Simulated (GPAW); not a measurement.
## Bi2O3 (Pm): the O K absorption edge

What does one-electron theory with a core hole give for the O K edge of Bi2O3 (Pm)?

Program: GPAW 26.7.0. Level of theory: X-ray absorption from dipole matrix elements to empty bands, plane-wave PAW LDA, without spin-orbit coupling. Results are calculated unless marked as measured.

Report form: the programs' logs are mostly left out.

## 1. Set-up

It takes space group Pm (No. 6, monoclinic). The conventional cell has a = 4.218 Å, b = 3.666 Å, c = 5.579 Å, α = 90.00°, β = 95.86°, γ = 90.00°. Nearest to Bi lie 6 O at 2.18 to 2.76 Å. Nearest to Bi lie 5 O at 2.17 to 2.55 Å. Nearest to O lie 4 Bi at 2.18 to 2.76 Å. O has 3 Bi at 2.30 to 2.34 Å nearest. Nearest to O lie 4 Bi at 2.17 to 2.55 Å. Farther neighbours and most contacts between anions are not listed.

Coordinates:

```xyz
5
Lattice="4.2183 0.0000 0.0000 0.0000 3.6664 0.0000 -0.5698 0.0000 5.5498" Properties=species:S:1:pos:R:3 pbc="T T T"
Bi    1.8065    0.0000    2.7188
Bi    0.1107    1.8332    0.1592
O     0.0338    0.0000    1.4458
O     0.8136    1.8332    3.7877
O     2.0070    1.8332    1.2066
```

## 2. Ground state of the crystal

The ground state comes first: it tells whether the system has a gap, which decides how the excited electron is treated.

scf.py reads:

```python
import numpy as np
from ase import Atoms
from ase.parallel import parprint, paropen
from gpaw import GPAW, PW, FermiDirac, Mixer, MixerDif, setup_paths
from gpaw.test import gen
setup_paths.insert(0, '.')
gen('O', name='nch1s', xcname='LDA', corehole=(1, 0, 0), write_xml=True)
from gpaw.mpi import world
world.barrier()

atoms = Atoms('Bi2O3',
    cell=[[4.21828367, 0, 0],
     [0, 3.66641132, 0],
     [-0.56983018, 0, 5.54980352]],
    scaled_positions=[[0.49444252, 0, 0.48989659],
     [0.03012798, 0.5, 0.02868684],
     [0.04321577, 0, 0.2605204],
     [0.2850666, 0.5, 0.68248486],
     [0.50514913, 0.5, 0.21741031]],
    pbc=True)
atoms.calc = calc = GPAW(legacy_gpaw=True, mode=PW(500), xc='LDA', setups={2: 'nch1s'},
    kpts={'size': (6, 7, 5), 'gamma': True}, occupations=FermiDirac(0.05),
    charge=0, mixer=Mixer(0.1, 5, 50), maxiter=150,
    convergence={'density': 0.0001}, txt='scf.txt')
energy = atoms.get_potential_energy() + calc.get_reference_energy()
ef = calc.get_fermi_level()
out = dict(energy=energy, fermi=ef, forces=atoms.get_forces().tolist())
parprint(f'all-electron energy {energy:.4f} eV, Fermi level {ef:.4f} eV')
ev = np.array([[calc.get_eigenvalues(k, s) for k in range(len(calc.get_ibz_k_points()))] for s in range(calc.get_number_of_spins())])
out['homo'], out['lumo'], out['counts'] = ev[ev < ef].max(), ev[ev > ef].min(), sorted(set((ev < ef).sum((0, 2)).tolist()))
out['filled'] = (ev[:, 0] < ef).sum(1).tolist()
import json
with paropen('out.json', 'w') as f:
    json.dump(out, f)
```

The run is started by

```bash
> OMP_NUM_THREADS=1 mpirun -n 4 gpaw python scf.py
```

It took 20 s on 4 MPI ranks of Arm Neoverse V2, shared host; peak memory 0.21 GiB; 81 s of CPU time.

The mesh shows a gap of 1.71 eV, so the hole is first treated in a charged cell, without the excited electron.

## 3. Spectrum without a core hole, O atom 3

Without a hole the spectrum is the empty density of states of the right symmetry on the absorber, weighted by matrix elements. It needs only the small cell and serves as the baseline. The data set with a hole of occupation 0 only carries the core orbital.

The absorber has 1 Bi at 2.18 Å, 2 Bi at 2.24 Å and 1 Bi at 2.76 Å (distorted tetrahedral, site symmetry m).

xas.py reads:

```python
import numpy as np
from ase import Atoms
from ase.parallel import parprint, paropen
from gpaw import GPAW, PW, FermiDirac, Mixer, MixerDif, setup_paths
from gpaw.test import gen
setup_paths.insert(0, '.')
gen('O', name='nch1s', xcname='LDA', corehole=(1, 0, 0), write_xml=True)
from gpaw.mpi import world
world.barrier()

atoms = Atoms('Bi2O3',
    cell=[[4.21828367, 0, 0],
     [0, 3.66641132, 0],
     [-0.56983018, 0, 5.54980352]],
    scaled_positions=[[0.49444252, 0, 0.48989659],
     [0.03012798, 0.5, 0.02868684],
     [0.04321577, 0, 0.2605204],
     [0.2850666, 0.5, 0.68248486],
     [0.50514913, 0.5, 0.21741031]],
    pbc=True)
atoms.calc = calc = GPAW(legacy_gpaw=True, mode=PW(500), xc='LDA', setups={2: 'nch1s'},
    kpts={'size': (6, 7, 5), 'gamma': True}, occupations=FermiDirac(0.02),
    charge=0, mixer=Mixer(0.1, 5, 50), maxiter=150,
    convergence={'density': 0.0001}, txt='scf.txt')
energy = atoms.get_potential_energy() + calc.get_reference_energy()
ef = calc.get_fermi_level()
out = dict(energy=energy, fermi=ef, forces=atoms.get_forces().tolist())
parprint(f'all-electron energy {energy:.4f} eV, Fermi level {ef:.4f} eV')
ev = np.array([[calc.get_eigenvalues(k, s) for k in range(len(calc.get_ibz_k_points()))] for s in range(calc.get_number_of_spins())])
out['homo'], out['lumo'], out['counts'] = ev[ev < ef].max(), ev[ev > ef].min(), sorted(set((ev < ef).sum((0, 2)).tolist()))
out['filled'] = (ev[:, 0] < ef).sum(1).tolist()

from ase.units import Ha
from gpaw.xas import dipole_matrix_elements
nb = int(calc.get_number_of_electrons() / 2) + 54
top, nb = nb, nb + 8 + nb // 12
nscf = calc.fixed_density(kpts={'size': (5, 6, 4), 'gamma': True}, nbands=nb,
    convergence={'bands': top, 'eigenstates': 1e-5}, maxiter=60, txt='nscf.txt')
cell = atoms.cell.array
ops = [cell.T @ U.T @ np.linalg.inv(cell.T) for U in nscf.wfs.kd.symmetry.op_scc]
filled = [24]  # bands filled in the ground state, by spin
E = np.arange(-25, 34, 0.1)
fwhm = np.interp(E, [4, 25], [0.9, 3.5])
Y, X, zero, highest = 0, 0, 1e9, 1e9
for spin in range(nscf.get_number_of_spins()):
    wfs = nscf.wfs
    A = dipole_matrix_elements(wfs.setups[2])
    eps = np.zeros((wfs.kd.nibzkpts, nb))
    d = np.zeros((3, A.shape[1], wfs.kd.nibzkpts, nb), complex)
    for kpt in wfs.kpt_u:
        if kpt.s == spin and 2 in kpt.P_ani:
            eps[kpt.k] = kpt.eps_n * Ha
            d[:, :, kpt.k] = (kpt.weight * wfs.nspins / 2) ** 0.5 * np.inner(A, kpt.P_ani[2])
    world.sum(eps)
    world.sum(d)
    T = np.einsum('amkn,bmkn->abkn', d, d.conj()).real
    T = sum(np.einsum('ai,ijkn,bj->abkn', R, T, R) for R in ops) / len(ops)
    empty = np.ones_like(eps, bool) & (np.arange(nb) >= filled[spin])
    zero, highest = min(zero, eps[empty].min()), min(highest, eps[:, top - 1].min())
    lines = [(eps, T, empty)] if spin == 0 else lines + [(eps, T, empty)]
for eps, T, empty in lines:
    f = np.einsum('aakn->akn', T).reshape(3, -1)
    x = eps.ravel() - zero
    w = np.interp(x, E, fwhm) / 2.35482
    g = np.exp(-0.5 * ((E[:, None] - x) / w) ** 2) / (w * (2 * np.pi) ** 0.5)
    Y = Y + (f * empty.ravel()) @ g.T
    X = X + (f * ~empty.ravel()) @ g.T
out.update(E=E.round(2).tolist(), xas=Y.tolist(), xes=X.tolist(), zero=zero, valid=highest - zero, nk=len(eps), nb=nb)
for i in range(0, len(E), 10):
    parprint(f'{E[i]:7.2f}', *(f'{v:10.3e}' for v in Y[:, i]))
import json
with paropen('out.json', 'w') as f:
    json.dump(out, f)
```

The run is started by

```bash
> OMP_NUM_THREADS=1 mpirun -n 4 gpaw python xas.py
```

It took 43 s on 4 MPI ranks; peak memory 0.31 GiB.

The O K spectrum, O atom 3, no core hole (energy from the lowest empty level; intensity scaled to a mean of 1 over the first 20 eV; polarised curves are means over the symmetry-equivalent atoms):

```csv
E (eV),isotropic,ε ∥ x,ε ∥ y,ε ∥ z
-2.0,0.00,0.00,0.00,0.00
-1.5,0.00,0.00,0.00,0.00
-1.0,0.00,0.00,0.00,0.01
-0.5,0.07,0.05,0.02,0.15
0.0,0.61,0.34,0.36,1.15
0.5,1.62,0.96,1.32,2.57
1.0,1.64,1.26,1.49,2.17
1.5,1.30,1.37,1.25,1.28
2.0,1.56,1.41,1.76,1.51
2.5,1.78,1.45,1.65,2.23
3.0,2.19,2.02,1.98,2.56
3.5,2.69,2.61,2.51,2.96
4.0,2.46,2.48,2.09,2.81
4.5,1.69,1.52,2.12,1.44
5.0,1.28,0.73,2.60,0.51
5.5,0.81,0.40,1.86,0.18
6.0,0.41,0.39,0.68,0.15
6.5,0.34,0.43,0.29,0.29
7.0,0.37,0.34,0.34,0.42
7.5,0.43,0.29,0.53,0.46
8.0,0.57,0.42,0.74,0.55
8.5,0.79,0.72,0.86,0.79
9.0,0.93,0.95,0.80,1.03
9.5,0.90,0.97,0.65,1.09
10.0,0.82,0.92,0.55,0.99
10.5,0.82,0.98,0.58,0.91
11.0,0.88,1.11,0.64,0.90
11.5,0.94,1.23,0.69,0.90
12.0,0.97,1.31,0.72,0.87
12.5,0.97,1.32,0.75,0.83
13.0,0.95,1.26,0.79,0.79
13.5,0.92,1.17,0.81,0.78
14.0,0.89,1.06,0.80,0.80
14.5,0.86,0.98,0.79,0.82
15.0,0.84,0.92,0.79,0.80
15.5,0.80,0.85,0.80,0.74
16.0,0.74,0.77,0.81,0.66
16.5,0.68,0.67,0.79,0.57
17.0,0.61,0.60,0.74,0.50
17.5,0.57,0.56,0.69,0.45
18.0,0.54,0.54,0.65,0.43
18.5,0.54,0.54,0.64,0.44
19.0,0.55,0.54,0.65,0.47
19.5,0.58,0.56,0.67,0.52
20.0,0.62,0.58,0.70,0.57
20.5,0.66,0.62,0.73,0.64
21.0,0.70,0.65,0.75,0.71
21.5,0.74,0.68,0.76,0.78
22.0,0.78,0.72,0.76,0.86
22.5,0.80,0.75,0.73,0.92
23.0,0.81,0.76,0.69,0.97
23.5,0.80,0.77,0.65,1.00
24.0,0.79,0.75,0.60,1.00
24.5,0.77,0.73,0.58,0.99
25.0,0.74,0.69,0.57,0.97
25.5,0.73,0.66,0.58,0.95
26.0,0.73,0.64,0.61,0.92
26.5,0.73,0.62,0.66,0.89
27.0,0.73,0.62,0.71,0.86
27.5,0.74,0.62,0.76,0.83
28.0,0.74,0.62,0.81,0.80
28.5,0.75,0.62,0.85,0.78
29.0,0.76,0.62,0.88,0.76
29.5,0.77,0.63,0.91,0.75
30.0,0.77,0.65,0.94,0.74
30.5,0.78,0.66,0.95,0.73
31.0,0.79,0.67,0.97,0.72
31.5,0.79,0.68,0.97,0.71
32.0,0.79,0.69,0.98,0.69
```

Main maxima below 24 eV (height): 0.7 eV (1.78), 3.6 eV (2.72), 9.1 eV (0.93), 12.3 eV (0.97) and 23.1 eV (0.81). A K edge sees empty p states on the absorber.

The same matrix elements for filled bands give the O K emission of O atom 3 (ground-state approximation; energy from the lowest empty level, largest value 1):

```csv
E (eV),emission
-24.00,0.01
-23.25,0.00
-22.50,0.00
-21.75,0.00
-21.00,0.00
-20.25,0.00
-19.50,0.00
-18.75,0.00
-18.00,0.00
-17.25,0.00
-16.50,0.00
-15.75,0.00
-15.00,0.00
-14.25,0.00
-13.50,0.00
-12.75,0.01
-12.00,0.11
-11.25,0.09
-10.50,0.04
-9.75,0.02
-9.00,0.00
-8.25,0.00
-7.50,0.16
-6.75,0.76
-6.00,0.96
-5.25,0.88
-4.50,0.86
-3.75,0.96
-3.00,0.85
-2.25,0.45
-1.50,0.11
-0.75,0.00
0.00,0.00
0.75,0.00
1.50,0.00
2.25,0.00
3.00,0.00
```

Emission maxima: -11.8 eV (0.12), -6.0 eV (0.96) and -3.4 eV (1.00).

## 4. Spectrum without a core hole, O atom 4

The absorber has 1 Bi at 2.30 Å and 2 Bi at 2.34 Å (distorted trigonal planar, site symmetry m).

Edit xas.py of step 3 so:

```diff
@@ -20,3 +20,3 @@
     pbc=True)
-atoms.calc = calc = GPAW(legacy_gpaw=True, mode=PW(500), xc='LDA', setups={2: 'nch1s'},
+atoms.calc = calc = GPAW(legacy_gpaw=True, mode=PW(500), xc='LDA', setups={3: 'nch1s'},
     kpts={'size': (6, 7, 5), 'gamma': True}, occupations=FermiDirac(0.02),
@@ -46,3 +46,3 @@
     wfs = nscf.wfs
-    A = dipole_matrix_elements(wfs.setups[2])
+    A = dipole_matrix_elements(wfs.setups[3])
     eps = np.zeros((wfs.kd.nibzkpts, nb))
@@ -50,5 +50,5 @@
     for kpt in wfs.kpt_u:
-        if kpt.s == spin and 2 in kpt.P_ani:
+        if kpt.s == spin and 3 in kpt.P_ani:
             eps[kpt.k] = kpt.eps_n * Ha
-            d[:, :, kpt.k] = (kpt.weight * wfs.nspins / 2) ** 0.5 * np.inner(A, kpt.P_ani[2])
+            d[:, :, kpt.k] = (kpt.weight * wfs.nspins / 2) ** 0.5 * np.inner(A, kpt.P_ani[3])
     world.sum(eps)
```

The job ended after 43 s (4 MPI ranks; peak memory 0.31 GiB; 2.9 min of CPU time).

The O K spectrum, O atom 4, no core hole (energy from the lowest empty level; intensity scaled to a mean of 1 over the first 20 eV; polarised curves are means over the symmetry-equivalent atoms):

```csv
E (eV),isotropic,ε ∥ x,ε ∥ y,ε ∥ z
-2.00,0.00,0.00,0.00,0.00
-1.25,0.00,0.00,0.00,0.00
-0.50,0.05,0.01,0.11,0.03
0.25,0.63,0.23,1.29,0.37
1.00,1.04,1.06,1.40,0.66
1.75,1.54,2.18,1.16,1.28
2.50,1.70,1.76,2.02,1.31
3.25,2.31,1.18,4.03,1.71
4.00,2.54,1.35,4.49,1.77
4.75,2.31,1.71,2.26,2.97
5.50,1.27,1.01,0.88,1.91
6.25,0.33,0.30,0.25,0.45
7.00,0.42,0.50,0.27,0.49
7.75,0.68,0.78,0.35,0.90
8.50,0.88,0.99,0.53,1.12
9.25,0.85,1.06,0.50,1.00
10.00,0.85,1.14,0.36,1.04
10.75,1.00,1.35,0.38,1.27
11.50,0.99,1.32,0.47,1.20
12.25,0.86,1.05,0.60,0.93
13.00,0.78,0.83,0.76,0.73
13.75,0.70,0.65,0.85,0.61
14.50,0.63,0.48,0.83,0.59
15.25,0.59,0.40,0.78,0.59
16.00,0.59,0.47,0.75,0.54
16.75,0.60,0.59,0.73,0.47
17.50,0.61,0.66,0.74,0.44
18.25,0.64,0.69,0.80,0.44
19.00,0.70,0.73,0.90,0.47
19.75,0.78,0.78,1.03,0.53
20.50,0.87,0.86,1.14,0.61
21.25,0.95,0.96,1.19,0.69
22.00,0.99,1.05,1.14,0.77
22.75,0.97,1.08,1.00,0.82
23.50,0.90,1.03,0.84,0.84
24.25,0.83,0.92,0.71,0.85
25.00,0.78,0.78,0.65,0.90
25.75,0.78,0.69,0.66,0.98
26.50,0.81,0.66,0.70,1.08
27.25,0.85,0.67,0.76,1.13
28.00,0.87,0.70,0.80,1.12
28.75,0.86,0.72,0.81,1.06
29.50,0.83,0.73,0.80,0.97
30.25,0.79,0.72,0.77,0.88
31.00,0.75,0.69,0.72,0.82
31.75,0.71,0.67,0.69,0.79
```

Main maxima below 24 eV (height): 3.8 eV (2.55), 8.7 eV (0.89), 11.1 eV (1.03) and 22.1 eV (0.99). 

The same matrix elements for filled bands give the O K emission of O atom 4 (ground-state approximation; energy from the lowest empty level, largest value 1):

```csv
E (eV),emission
-24.00,0.00
-23.25,0.00
-22.50,0.00
-21.75,0.00
-21.00,0.00
-20.25,0.00
-19.50,0.00
-18.75,0.00
-18.00,0.00
-17.25,0.00
-16.50,0.00
-15.75,0.00
-15.00,0.00
-14.25,0.00
-13.50,0.00
-12.75,0.00
-12.00,0.03
-11.25,0.02
-10.50,0.02
-9.75,0.01
-9.00,0.00
-8.25,0.00
-7.50,0.03
-6.75,0.13
-6.00,0.20
-5.25,0.34
-4.50,0.39
-3.75,0.55
-3.00,0.99
-2.25,0.82
-1.50,0.21
-0.75,0.00
0.00,0.00
0.75,0.00
1.50,0.00
2.25,0.00
3.00,0.00
```

Emission maxima: -2.8 eV (1.00).

## 5. Reference energy of the supercell

The photon energy needs a difference of total energies, so the cell and mesh of the coming hole run are first run without a hole.

Edit scf.py of step 2 so:

```diff
@@ -10,14 +10,29 @@
 
-atoms = Atoms('Bi2O3',
-    cell=[[4.21828367, 0, 0],
-     [0, 3.66641132, 0],
-     [-0.56983018, 0, 5.54980352]],
-    scaled_positions=[[0.49444252, 0, 0.48989659],
-     [0.03012798, 0.5, 0.02868684],
-     [0.04321577, 0, 0.2605204],
-     [0.2850666, 0.5, 0.68248486],
-     [0.50514913, 0.5, 0.21741031]],
+atoms = Atoms('Bi8O12',
+    cell=[[0, -7.33282264, 0],
+     [-3.64845349, -3.66641132, -5.54980352],
+     [4.78811385, 3.66641132, -5.54980352]],
+    scaled_positions=[[0.24722126, 0.50783044, 0.00227297],
+     [0.74722126, 0.50783044, 0.00227297],
+     [0.24722126, 0.00783045, 0.50227296],
+     [0.74722126, 0.00783045, 0.50227296],
+     [0.76506399, 0.97059259, 0.00072057],
+     [0.26506399, 0.97059259, 0.00072057],
+     [0.76506399, 0.47059259, 0.50072057],
+     [0.26506399, 0.47059259, 0.50072057],
+     [0.02160789, 0.84813191, 0.89134768],
+     [0.52160788, 0.84813191, 0.89134768],
+     [0.02160789, 0.34813192, 0.39134769],
+     [0.52160788, 0.34813192, 0.39134769],
+     [0.8925333, 0.51622427, 0.80129087],
+     [0.3925333, 0.51622427, 0.80129087],
+     [0.8925333, 0.01622427, 0.30129087],
+     [0.3925333, 0.01622427, 0.30129087],
+     [0.00257457, 0.63872028, 0.14386941],
+     [0.50257456, 0.63872028, 0.14386941],
+     [0.00257457, 0.13872028, 0.64386941],
+     [0.50257456, 0.13872028, 0.64386941]],
     pbc=True)
-atoms.calc = calc = GPAW(legacy_gpaw=True, mode=PW(500), xc='LDA', setups={2: 'nch1s'},
-    kpts={'size': (6, 7, 5), 'gamma': True}, occupations=FermiDirac(0.05),
+atoms.calc = calc = GPAW(legacy_gpaw=True, mode=PW(500), xc='LDA', setups={8: 'nch1s'},
+    kpts={'size': (3, 3, 3), 'gamma': True}, occupations=FermiDirac(0.02),
     charge=0, mixer=Mixer(0.1, 5, 50), maxiter=150,
```

The run is started by

```bash
> OMP_NUM_THREADS=1 mpirun -n 4 gpaw python scf.py
```

Run time: 1.9 min. Hardware: 4 MPI ranks; peak memory 0.37 GiB; 7.7 min of CPU time.

Reference energy: -4700773.959 eV with the cores included.

(Part 1 of 2 ends here.)

[Logs are printed without paths, hosts, clocks, repeated set-up lines and the standing remarks that a program may print on its own settings, such as how far it seeks lower states.]

[Hosts, paths, dates, database ids (printed as entryN), source tags and the programs' standing remarks are cut or masked in the printed files.]

[Lists of maxima count a maximum above −3 eV only where it reaches 4 % of the highest in the window and stands out from its surroundings by 2 % of it (1.5 % where it reaches 55 %); shoulders and weaker maxima are passed over, and of the rest the first, up to two pre-edge ones and the few strongest are named.]
